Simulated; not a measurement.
## Rb_Al (−1) in a 80-atom cell of Al2O3 (R-3c)

Wanted: the geometry of Rb_Al at charge −1 in Al2O3 (R-3c), and the states that it brings. We take a cell of 80 host atoms with 1 Al taken out and 1 Rb put in.

Calculated with an electronic-structure code; plane-wave PAW DFT, PBEsol; relaxation and single points of a defect supercell at fixed charge in a uniform background.

## Step 1: Starting point

The cell holds 80 atoms: 31 Al, 1 Rb and 48 O. Cell: a = 10.278 Å, b = 10.278 Å, c = 10.278 Å, α = 55.3°, β = 55.3°, γ = 55.3°. It derives from Al2O3 (space group R-3c). Nearest the centre at fractional (0.426, 0.426, 0.426): Rb2 at 0.00 Å, O49 at 1.86 Å, O20 at 1.86 Å, O26 at 1.86 Å, O47 at 1.97 Å, O25 at 1.97 Å, O18 at 1.97 Å, Al1 at 2.66 Å. The cell carries charge −1.

The host's dielectric constants go in as inputs: (3.29, 3.29, 3.26) for the electrons alone, (9.66, 9.66, 11.75) with the ions, from a response run on this crystal (DFPT, PBEsol) at that run's own cell.

The cell's shortest repeat is 9.5 Å.

The total moment is held at 1 μB.

## Step 2: Relaxing the atoms, PBEsol

Random displacements of about 0.05 Å break the site symmetry at the start, so that the relaxation can reach a distorted minimum if there is one. Forces are taken at one point at (¼, ¼, ¼). The cell holds 1 electron more than the neutral one, with a uniform background that keeps it neutral on the whole. The electron count is odd, so at least one spin is unpaired; this run locks the moment at 1 μB.

The input, qm1_M1.relax/input.yaml:

```yaml
crystal:
  lattice:
    - [4.77330533, 2.75586912, 8.67524507]
    - [-4.77330533, 2.75586912, 8.67524507]
    - [0.0, -5.51173823, 8.67524507]
  atoms:
    - { symbol: Al, position: [0.3239766, 0.3239766, 0.3239766] }
    - { symbol: Rb, position: [0.4260234, 0.4260234, 0.4260234] }
    - { symbol: Al, position: [0.0739766, 0.0739766, 0.0739766] }
    - { symbol: Al, position: [0.1760234, 0.1760234, 0.1760234] }
    - { symbol: O, position: [0.22208415, 0.02791585, 0.375] }
    - { symbol: O, position: [0.47208415, 0.125, 0.27791585] }
    - { symbol: O, position: [0.02791585, 0.375, 0.22208415] }
    - { symbol: O, position: [0.375, 0.22208415, 0.02791585] }
    - { symbol: O, position: [0.125, 0.27791585, 0.47208415] }
    - { symbol: O, position: [0.27791585, 0.47208415, 0.125] }
    - { symbol: Al, position: [0.3239766, 0.3239766, 0.8239766] }
    - { symbol: Al, position: [0.4260234, 0.4260234, 0.9260234] }
    - { symbol: Al, position: [0.0739766, 0.0739766, 0.5739766] }
    - { symbol: Al, position: [0.1760234, 0.1760234, 0.6760234] }
    - { symbol: O, position: [0.22208415, 0.02791585, 0.875] }
    - { symbol: O, position: [0.47208415, 0.125, 0.77791585] }
    - { symbol: O, position: [0.02791585, 0.375, 0.72208415] }
    - { symbol: O, position: [0.375, 0.22208415, 0.52791585] }
    - { symbol: O, position: [0.125, 0.27791585, 0.97208415] }
    - { symbol: O, position: [0.27791585, 0.47208415, 0.625] }
    - { symbol: Al, position: [0.3239766, 0.8239766, 0.3239766] }
    - { symbol: Al, position: [0.4260234, 0.9260234, 0.4260234] }
    - { symbol: Al, position: [0.0739766, 0.5739766, 0.0739766] }
    - { symbol: Al, position: [0.1760234, 0.6760234, 0.1760234] }
    - { symbol: O, position: [0.22208415, 0.52791585, 0.375] }
    - { symbol: O, position: [0.47208415, 0.625, 0.27791585] }
    - { symbol: O, position: [0.02791585, 0.875, 0.22208415] }
    - { symbol: O, position: [0.375, 0.72208415, 0.02791585] }
    - { symbol: O, position: [0.125, 0.77791585, 0.47208415] }
    - { symbol: O, position: [0.27791585, 0.97208415, 0.125] }
    - { symbol: Al, position: [0.3239766, 0.8239766, 0.8239766] }
    - { symbol: Al, position: [0.4260234, 0.9260234, 0.9260234] }
    - { symbol: Al, position: [0.0739766, 0.5739766, 0.5739766] }
    - { symbol: Al, position: [0.1760234, 0.6760234, 0.6760234] }
    - { symbol: O, position: [0.22208415, 0.52791585, 0.875] }
    - { symbol: O, position: [0.47208415, 0.625, 0.77791585] }
    - { symbol: O, position: [0.02791585, 0.875, 0.72208415] }
    - { symbol: O, position: [0.375, 0.72208415, 0.52791585] }
    - { symbol: O, position: [0.125, 0.77791585, 0.97208415] }
    - { symbol: O, position: [0.27791585, 0.97208415, 0.625] }
    - { symbol: Al, position: [0.8239766, 0.3239766, 0.3239766] }
    - { symbol: Al, position: [0.9260234, 0.4260234, 0.4260234] }
    - { symbol: Al, position: [0.5739766, 0.0739766, 0.0739766] }
    - { symbol: Al, position: [0.6760234, 0.1760234, 0.1760234] }
    - { symbol: O, position: [0.72208415, 0.02791585, 0.375] }
    - { symbol: O, position: [0.97208415, 0.125, 0.27791585] }
    - { symbol: O, position: [0.52791585, 0.375, 0.22208415] }
    - { symbol: O, position: [0.875, 0.22208415, 0.02791585] }
    - { symbol: O, position: [0.625, 0.27791585, 0.47208415] }
    - { symbol: O, position: [0.77791585, 0.47208415, 0.125] }
    - { symbol: Al, position: [0.8239766, 0.3239766, 0.8239766] }
    - { symbol: Al, position: [0.9260234, 0.4260234, 0.9260234] }
    - { symbol: Al, position: [0.5739766, 0.0739766, 0.5739766] }
    - { symbol: Al, position: [0.6760234, 0.1760234, 0.6760234] }
    - { symbol: O, position: [0.72208415, 0.02791585, 0.875] }
    - { symbol: O, position: [0.97208415, 0.125, 0.77791585] }
    - { symbol: O, position: [0.52791585, 0.375, 0.72208415] }
    - { symbol: O, position: [0.875, 0.22208415, 0.52791585] }
    - { symbol: O, position: [0.625, 0.27791585, 0.97208415] }
    - { symbol: O, position: [0.77791585, 0.47208415, 0.625] }
    - { symbol: Al, position: [0.8239766, 0.8239766, 0.3239766] }
    - { symbol: Al, position: [0.9260234, 0.9260234, 0.4260234] }
    - { symbol: Al, position: [0.5739766, 0.5739766, 0.0739766] }
    - { symbol: Al, position: [0.6760234, 0.6760234, 0.1760234] }
    - { symbol: O, position: [0.72208415, 0.52791585, 0.375] }
    - { symbol: O, position: [0.97208415, 0.625, 0.27791585] }
    - { symbol: O, position: [0.52791585, 0.875, 0.22208415] }
    - { symbol: O, position: [0.875, 0.72208415, 0.02791585] }
    - { symbol: O, position: [0.625, 0.77791585, 0.47208415] }
    - { symbol: O, position: [0.77791585, 0.97208415, 0.125] }
    - { symbol: Al, position: [0.8239766, 0.8239766, 0.8239766] }
    - { symbol: Al, position: [0.9260234, 0.9260234, 0.9260234] }
    - { symbol: Al, position: [0.5739766, 0.5739766, 0.5739766] }
    - { symbol: Al, position: [0.6760234, 0.6760234, 0.6760234] }
    - { symbol: O, position: [0.72208415, 0.52791585, 0.875] }
    - { symbol: O, position: [0.97208415, 0.625, 0.77791585] }
    - { symbol: O, position: [0.52791585, 0.875, 0.72208415] }
    - { symbol: O, position: [0.875, 0.72208415, 0.52791585] }
    - { symbol: O, position: [0.625, 0.77791585, 0.97208415] }
    - { symbol: O, position: [0.77791585, 0.97208415, 0.625] }
  host:
    repeats: [2, 2, 2]
    atoms:
      - { symbol: Al, position: [0.6479532, 0.6479532, 0.6479532] }
      - { symbol: Al, position: [0.8520468, 0.8520468, 0.8520468] }
      # ... 8 more atoms of the perfect host
total_charge: -1
basis:
  ecutwfc: 420
  xc_grid: 2
hamiltonian:
  xc: pbesol
  pseudopotentials: { kind: paw, paw: { folder: soft_1 }, xc_functional: pbe }
kpoints:
  mp_grid: { grid: [1, 1, 1], shift: [0.25, 0.25, 0.25] }
magnetization:
  spin_polarized: true
  initial_magnetization: 1
  spin_locking: { lock_magnetization: hard }
scf:
  occupations: { method: fixed }
  max_iter: 60
output:
  forces: true
  charged_corrections:
    epsilon: [3.29, 3.29, 3.26]
    static_epsilon: [9.66, 9.66, 11.75]
    defect_position: [0.426023, 0.426023, 0.426023]
relax:
  f_tol: 0.02
  max_steps: 80
  random_displacement: { amplitude: 0.05, seed: 1597 }
checkpoint:
  write: "../qm1_M1.relax.run"
  compress: false
  write_wavefunctions: true
  write_every: 100000
```

On the command line:

```bash
$ dft run input.yaml --threads 4 --pin off --max-ram 7536MiB --backend cpu --events-out ev --progress --plain --runs-dir out
```

Numbers of over 12 decimals in the logs are rounded to 6 here.

Log:

```text
[... repeated set-up lines and file paths are left out, and long positions are rounded to six places ...]
Engine: dft, aarch64-unknown-linux-gnu
Pseudopotentials: kind: paw
Pseudopotential: Al, paw, valence charge 3, recommended cutoff 420 eV (normal), soft_1/Al.paw
Pseudopotential: Rb, paw, valence charge 9, recommended cutoff 420 eV (normal), soft_1/Rb.paw
Pseudopotential: O, paw, valence charge 6, recommended cutoff 420 eV (normal), soft_1/O.paw
Functional definition: PBEsol
  exchange = pbesol_x
  correlation = pbesol_c
Crystal: 80 atoms, lattice volume = 684.717 Å³
Basis set: ecut = 420 eV, 13355 PW (Γ), exchange–correlation on 144×144×144 points (8 copies of the dense FFT grid, shifted against one another)
Bands: 276, of which v1, the nominal top of the filled ones, is band 196 counted from 1 (195 counted from 0)
Symmetry: 1 space group operations
k-points: 1
Non-local potential: Al, projectors of the file, l = 0: 2, l = 1: 2, l = 2: 1
Non-local potential: Rb, projectors of the file, l = 0: 3, l = 1: 2, l = 2: 2
Non-local potential: O, projectors of the file, l = 0: 2, l = 1: 2, l = 2: 1
PAW form: soft (Blöchl's): semilocal exchange-correlation on the pseudo side does not see the compensation charge
PAW frozen core: Al, regenerated for the run's functional, and the local potential with it (the file was generated under x = pbe(κ = 0.804, μ = 0.219515), c = pbe(β = 0.066725))
PAW frozen core: Rb, regenerated for the run's functional, and the local potential with it (the file was generated under x = pbe(κ = 0.804, μ = 0.219515), c = pbe(β = 0.066725))
PAW frozen core: O, regenerated for the run's functional, and the local potential with it (the file was generated under x = pbe(κ = 0.804, μ = 0.219515), c = pbe(β = 0.066725))
PAW one-centre angular grid: Al, 110 points (default); XC on 64 Gauss nodes
PAW one-centre angular grid: Rb, 110 points (default); XC on 64 Gauss nodes
PAW one-centre angular grid: O, 110 points (default); XC on 64 Gauss nodes
Initial density: superposition of atomic densities (chi_scale 0.1, normalization cell, long waves kept (reshape's long-wave potential 0.19 eV rms))
Starting moments: Σ|m| = 1 μB on 80 of 80 sites
Initial wavefunctions: pseudopotential atomic-orbital guess
Functional: x = pbesol(κ = 0.804, μ = 0.123457), c = pbesol(β = 0.046)
SCF iter   1: F=—  HF=-46518.409478 eV  |F-HF|=—  |Δ(HF+E_count)|=         —  Δρ=5.85e-2 (↑5.85e-2 ↓5.65e-2)  dr2=1.03e2  dr2_m=2.34e-1  M=1.000 μB ∫|m|=1.012 μB  β_m=0.30  ethr=3.10e-3  ⟨swp⟩=5.0  Hψ=1710  notcnv=0  defer=156
preconditioner: auto → Resta (q_TF=auto, 2.485 Å⁻¹)  ε∞=3.4  [insulator: Δε(μ)=0.057 eV  Ē_g=18.185 eV  n_scr=174 (ndim 8)  ℏωp=28.0 eV  f_vac=0.000  ε∞_Penn≈3.4]
spin=Collinear: Resta preconditioning applied to the charge; magnetization (m = ρ↑ − ρ↓) channel mixes plain (no charge-response kernel on spin).
SCF iter   2: F=—  HF=-46497.400695 eV  |F-HF|=—  |Δ(HF+E_count)|=    2.10e1  Δρ=3.00e-2 (↑2.99e-2 ↓3.00e-2)  dr2=3.09e1  dr2_m=2.26e-1  M=1.000 μB ∫|m|=1.038 μB  β_m=0.44  ethr=3.10e-3  ⟨swp⟩=3.0  Hψ=968  notcnv=0  defer=157
SCF iter   3: F=—  HF=-46490.006945 eV  |F-HF|=—  |Δ(HF+E_count)|=    7.39e0  Δρ=2.43e-2 (↑1.38e-2 ↓2.43e-2)  dr2=6.97e0  dr2_m=4.30e-1  M=1.000 μB ∫|m|=1.083 μB  β_m=0.44  ethr=3.10e-3  ⟨swp⟩=2.5  Hψ=969  notcnv=0  defer=157
SCF iter   4: F=—  HF=-46488.663289 eV  |F-HF|=—  |Δ(HF+E_count)|=    1.34e0  Δρ=1.18e-2 (↑8.07e-3 ↓1.18e-2)  dr2=1.37e0  dr2_m=1.44e-1  M=1.000 μB ∫|m|=1.067 μB  β_m=0.62  ethr=1.78e-3  ⟨swp⟩=2.5  Hψ=723  notcnv=0  defer=157
SCF iter   5: F=—  HF=-46488.657784 eV  |F-HF|=—  |Δ(HF+E_count)|=   5.51e-3  Δρ=1.79e-2 (↑2.61e-3 ↓1.79e-2)  dr2=2.32e0  dr2_m=4.27e-1  M=1.000 μB ∫|m|=1.090 μB  β_m=0.50  ethr=3.51e-4  ⟨swp⟩=2.0  Hψ=917  notcnv=0  defer=157
SCF iter   6: F=—  HF=-46488.504648 eV  |F-HF|=—  |Δ(HF+E_count)|=   1.53e-1  Δρ=1.12e-2 (↑1.53e-3 ↓1.12e-2)  dr2=9.18e-1  dr2_m=1.71e-1  M=1.000 μB ∫|m|=1.070 μB  β_m=0.39  ethr=3.51e-4  ⟨swp⟩=2.0  Hψ=783  notcnv=0  defer=157
SCF iter   7: F=—  HF=-46488.460725 eV  |F-HF|=—  |Δ(HF+E_count)|=   4.39e-2  Δρ=6.78e-3 (↑8.73e-4 ↓6.78e-3)  dr2=3.21e-1  dr2_m=7.00e-2  M=1.000 μB ∫|m|=1.066 μB  β_m=0.38  ethr=2.35e-4  ⟨swp⟩=2.0  Hψ=492  notcnv=0  defer=157
SCF iter   8: F=—  HF=-46488.447963 eV  |F-HF|=—  |Δ(HF+E_count)|=   1.28e-2  Δρ=5.15e-3 (↑4.39e-4 ↓5.15e-3)  dr2=1.45e-1  dr2_m=4.09e-2  M=1.000 μB ∫|m|=1.051 μB  β_m=0.38  ethr=8.22e-5  ⟨swp⟩=2.0  Hψ=410  notcnv=0  defer=157
SCF iter   9: F=—  HF=-46488.447883 eV  |F-HF|=—  |Δ(HF+E_count)|=   8.02e-5  Δρ=4.61e-3 (↑3.08e-4 ↓4.61e-3)  dr2=1.20e-1  dr2_m=3.31e-2  M=1.000 μB ∫|m|=1.051 μB  β_m=0.69  ethr=3.71e-5  ⟨swp⟩=1.0  Hψ=483  notcnv=0  defer=156
SCF iter  10: F=—  HF=-46488.446540 eV  |F-HF|=—  |Δ(HF+E_count)|=   1.34e-3  Δρ=1.14e-3 (↑1.69e-4 ↓1.14e-3)  dr2=7.76e-3  dr2_m=1.95e-3  M=1.000 μB ∫|m|=1.049 μB  β_m=0.73  ethr=3.08e-5  ⟨swp⟩=2.0  Hψ=402  notcnv=0  defer=155
SCF iter  11: F=—  HF=-46488.446864 eV  |F-HF|=—  |Δ(HF+E_count)|=   3.24e-4  Δρ=3.20e-4 (↑9.06e-5 ↓3.20e-4)  dr2=8.53e-4  dr2_m=1.41e-4  M=1.000 μB ∫|m|=1.048 μB  β_m=0.69  ethr=1.98e-6  ⟨swp⟩=2.0  Hψ=599  notcnv=0  defer=156
[...]
relax step   7: F+E_penalty+E_count = -46502.33776610 eV  Δ(F+E_penalty+E_count) = -5.303e-2 eV  max|allowed force component| = 1.289e-1 eV/Å  Δτ_max = 0.0430 Å  (12 SCF iters, accepted)
relax step   8: F+E_penalty+E_count = -46502.34018230 eV  Δ(F+E_penalty+E_count) = -2.416e-3 eV  max|allowed force component| = 9.451e-2 eV/Å  Δτ_max = 0.0190 Å  (8 SCF iters, dr2 threshold 1.62e-6 eV, accepted)
relax step   9: F+E_penalty+E_count = -46502.34103402 eV  Δ(F+E_penalty+E_count) = -8.517e-4 eV  max|allowed force component| = 2.128e-2 eV/Å  Δτ_max = 0.0045 Å  (7 SCF iters, dr2 threshold 8.71e-7 eV, accepted)
relax step  10: F+E_penalty+E_count = -46502.34094746 eV  Δ(F+E_penalty+E_count) = +8.656e-5 eV  max|allowed force component| = 5.945e-2 eV/Å  Δτ_max = 0.0070 Å  (8 SCF iters, rejected (line search))
relax step  11: F+E_penalty+E_count = -46502.34103403 eV  Δ(F+E_penalty+E_count) = -2.423e-9 eV  max|allowed force component| = 2.130e-2 eV/Å  Δτ_max = 0.0000 Å  (9 SCF iters, accepted)
relax step  12: F+E_penalty+E_count = -46502.34094497 eV  Δ(F+E_penalty+E_count) = +8.906e-5 eV  max|allowed force component| = 5.989e-2 eV/Å  Δτ_max = 0.0070 Å  (9 SCF iters, rejected (line search))
[...]
relax step  13: F+E_penalty+E_count = -46502.34126302 eV  Δ(F+E_penalty+E_count) = -2.290e-4 eV  max|allowed force component| = 1.390e-2 eV/Å  Δτ_max = 0.0031 Å  (8 SCF iters, accepted)
NSCF: frozen V_eff on 1 k-points
the band table was solved once a step of the walk had ended and its energy, with any forces and stress, was formed, with the checks that follow a solve (2834 applications of the Hamiltonian). They found nothing against the state; [...]
SCF converged after 8 iterations
Stability checked in part: among states of this total moment the steps that led to this state did not find it unstable. No probe was made; neither looks for a lower state of another moment (fixed_total_moment; see scf.lower_state_search)
Magnetization: 1.0000 μB (196.0000 up, 195.0000 down)
Absolute magnetization: 1.0933 μB (∫|ρ↑−ρ↓|, with the PAW one-centre terms)
Spin contamination: 0.0014 ħ² per cell (⟨S²⟩ above its minimum at these occupations)
Per-site moments (μB) at R_I (Å): [(-0.000124449, 0.779287), (0.096274, 0.884804), (-2.322628761598823e-5, 0.765744), [... 77 left out ...]
Free energy (F): -46502.341263 eV
Harris-Foulkes:  -46502.341263 eV  (|F-HF|=1.75e-9)
Internal energy: -46502.341263 eV  (E = F + TS)
E sigma→0 (E₀):  -46502.341263 eV
Fermi energy:    8.937686 (↑ 8.750474, ↓ 8.937686) eV
--- Per-component energies (eV) ---
  E_band       = 508.560686
  E_kinetic    = 9294.082726
  E_local      = -15922.294531  (includes V_loc(G=0)·N_el)
  E_nonlocal   = 3020.629306
  E_hartree    = 5961.829561
  E_xc         = -4782.960124
  E_vxc        = -5536.413217  (∫ρ·V_xc dr)
  E_paw        = -24302.349899  (= ΣΔE_a)
  E_vpaw       = -2271.141043  (= ΣTr[D̂ρ^β])
  E_aug_tail   = 0.038051  (compensation charges beyond the density's cutoff)
  E_ewald      = -19773.727155
  E_core_change = 2.410802  (= ΣΔE_core)
  E_smearing   = -0.000000  (= −TS)
  E_closure    = 0.000000  (closes the sum)
  E_deformation_potential = -18.899978  (in the stress; not in F)
  Σ components = -46502.341263   (vs F -46502.341263, Δ=0.00e0)
--- Forces (eV/Å), atoms counted from 1 ---
  atom   1  Al     0.00034929    -0.00030874     0.00120327
  atom   2  Rb     0.01389684    -0.00299143     0.00039037
  [... 15 atoms left out ...]
  atom  18  O     -0.00045541     0.00053721     0.00013389
  [... 1 atom left out ...]
  atom  20  O     -0.00176215    -0.00332056     0.00009982
  [... 4 atoms left out ...]
  atom  25  O      0.00123253     0.00052563    -0.00079372
  atom  26  O      0.00280556    -0.00132213     0.00062372
  [... 20 atoms left out ...]
  atom  47  O     -0.00022139     0.00015224    -0.00140342
  [... 1 atom left out ...]
  atom  49  O     -0.01355098    -0.00089038     0.00269753
  [... 3 atoms left out ...]
  atom  53  Al     0.00218036    -0.00120355    -0.00148991
  [... 9 atoms left out ...]
  atom  63  Al    -0.00200588    -0.00297257    -0.00011405
  [... 17 atoms left out ...]
  max |Σ_I F_I| component: 2.93e-5 eV/Å
--- Charged-cell corrections in eV (Makov–Payne, q = -1.000 e, ε = [9.660, 9.660, 11.750]) ---
  F (periodic)     = -46502.341263  (uncorrected; the corrections below are reported, never added to it)
  E_corr1          = +0.228800  (monopole, q²α_M/2ε̄L, of the cell on which ε is isotropic)
  F Makov-Payne    = -46502.112463  (F + E_corr1; no measured alignment; for a localised charge, not one spread in a band: unchecked)
  no potential alignment in this run, which stands beside a crystal: run the host's input off dft write-host-input, and read the two finished runs by dft place-levels (neither reads a slab, a wire or a sheet, whose cell leaves a vacuum)
--- Band table (eV) ---
  k-point 0 ↑: bands = ["-15.2671", "-11.4339", "-10.9545", "-10.7502", [... 268 left out ...] "20.7103", "20.7860", "20.8155", "20.8380"]
  k-point 0 ↓: bands = ["-15.1404", "-11.4118", "-10.9096", "-10.5899", [... 268 left out ...] "20.7167", "20.8008", "20.8218", "20.8423"]
--- Relaxed structure (13 steps of the walk, 10 accepted, 0 SCFs on fresh bases) ---
  F+E_penalty+E_count = -46502.34126302 eV   max|allowed force component| = 1.390e-2 eV/Å
  atoms:
    - { symbol: Al, position: [0.330437, 0.329897, 0.329462] }
    - { symbol: Rb, position: [0.462596, 0.440445, 0.444724] }
    [... 15 atoms left out ...]
    - { symbol: O, position: [0.377972, 0.202658, 0.531219] }
    [... 1 atom left out ...]
    - { symbol: O, position: [0.229578, 0.476015, 0.672197] }
    [... 4 atoms left out ...]
    - { symbol: O, position: [0.206775, 0.531194, 0.376439] }
    - { symbol: O, position: [0.468684, 0.680108, 0.226751] }
    [... 20 atoms left out ...]
    - { symbol: O, position: [0.531869, 0.376938, 0.201728] }
    [... 1 atom left out ...]
    - { symbol: O, position: [0.684666, 0.217753, 0.474888] }
    [... 3 atoms left out ...]
    - { symbol: Al, position: [0.573113, 0.067385, 0.573631] }
    [... 9 atoms left out ...]
    - { symbol: Al, position: [0.569838, 0.574779, 0.071210] }
    [... 17 atoms left out ...]
```

It took 3.8 min on 4 threads of Arm Neoverse V2, shared host; peak memory 2.3 GiB.

Step by step:

| step | energy less that of the first step (eV) | largest force component (eV/Å) |
| --- | --- | --- |
| 1 | 0.0000 | 10.0551 |
| 2 | -9.0784 | 5.1667 |
| 3 | -12.5706 | 1.9903 |
| 4 | -13.5127 | 0.7913 |
| 5 | -13.8379 | 0.4127 |
| 6 | -13.6317 | 1.8930 |
| 7 | -13.8910 | 0.1289 |
| 8 | -13.8934 | 0.0945 |
| 9 | -13.8942 | 0.0213 |
| 10 | -13.8941 | 0.0595 |
| 11 | -13.8942 | 0.0213 |
| 12 | -13.8941 | 0.0599 |
| 13 | -13.8945 | 0.0139 |

Relaxation steps 6, 10, 12 were tried and not accepted.

The atoms that moved most (Å, from the sites as typed, ahead of the random displacement, the mean shift of all atoms taken out):

| atom | dx | dy | dz | length |
| --- | --- | --- | --- | --- |
| Rb2 | 0.105 | 0.036 | 0.602 | 0.612 |
| O49 | 0.572 | -0.018 | 0.017 | 0.572 |
| O26 | -0.280 | 0.423 | 0.002 | 0.507 |
| O20 | -0.250 | -0.384 | 0.021 | 0.459 |
| O47 | 0.009 | 0.127 | -0.129 | 0.181 |
| O18 | 0.107 | -0.065 | -0.117 | 0.171 |
| Al1 | 0.002 | 0.002 | 0.152 | 0.152 |
| O25 | -0.089 | -0.043 | -0.095 | 0.137 |

The largest force component ends at 0.0139 eV/Å, within the tolerance of 0.02 eV/Å. The energy fell by 13.89 eV, counted from the randomly displaced start.

Neighbours of Rb2 at the end:

| atom | distance (Å) |
| --- | --- |
| O49 | 2.145 |
| O26 | 2.198 |
| O20 | 2.224 |
| O47 | 2.544 |
| O18 | 2.567 |
| O25 | 2.616 |
| O65 | 2.801 |
| O57 | 2.842 |

[end of part 1 of 2]

[Logs are printed without paths, hosts, clocks, repeated set-up lines and the standing remarks that a program may print on its own settings, such as how far it seeks lower states.]

[Hosts, paths, dates, database ids (printed as entryN), source tags and the programs' standing remarks are cut or masked in the printed files.]

[A defect's name tells the site on which it was built; relaxed atoms can leave that site.]

[For some hosts the program warned that the k-mesh of the response run may be too coarse for force constants and the static dielectric constant; such warnings are not shown here.]
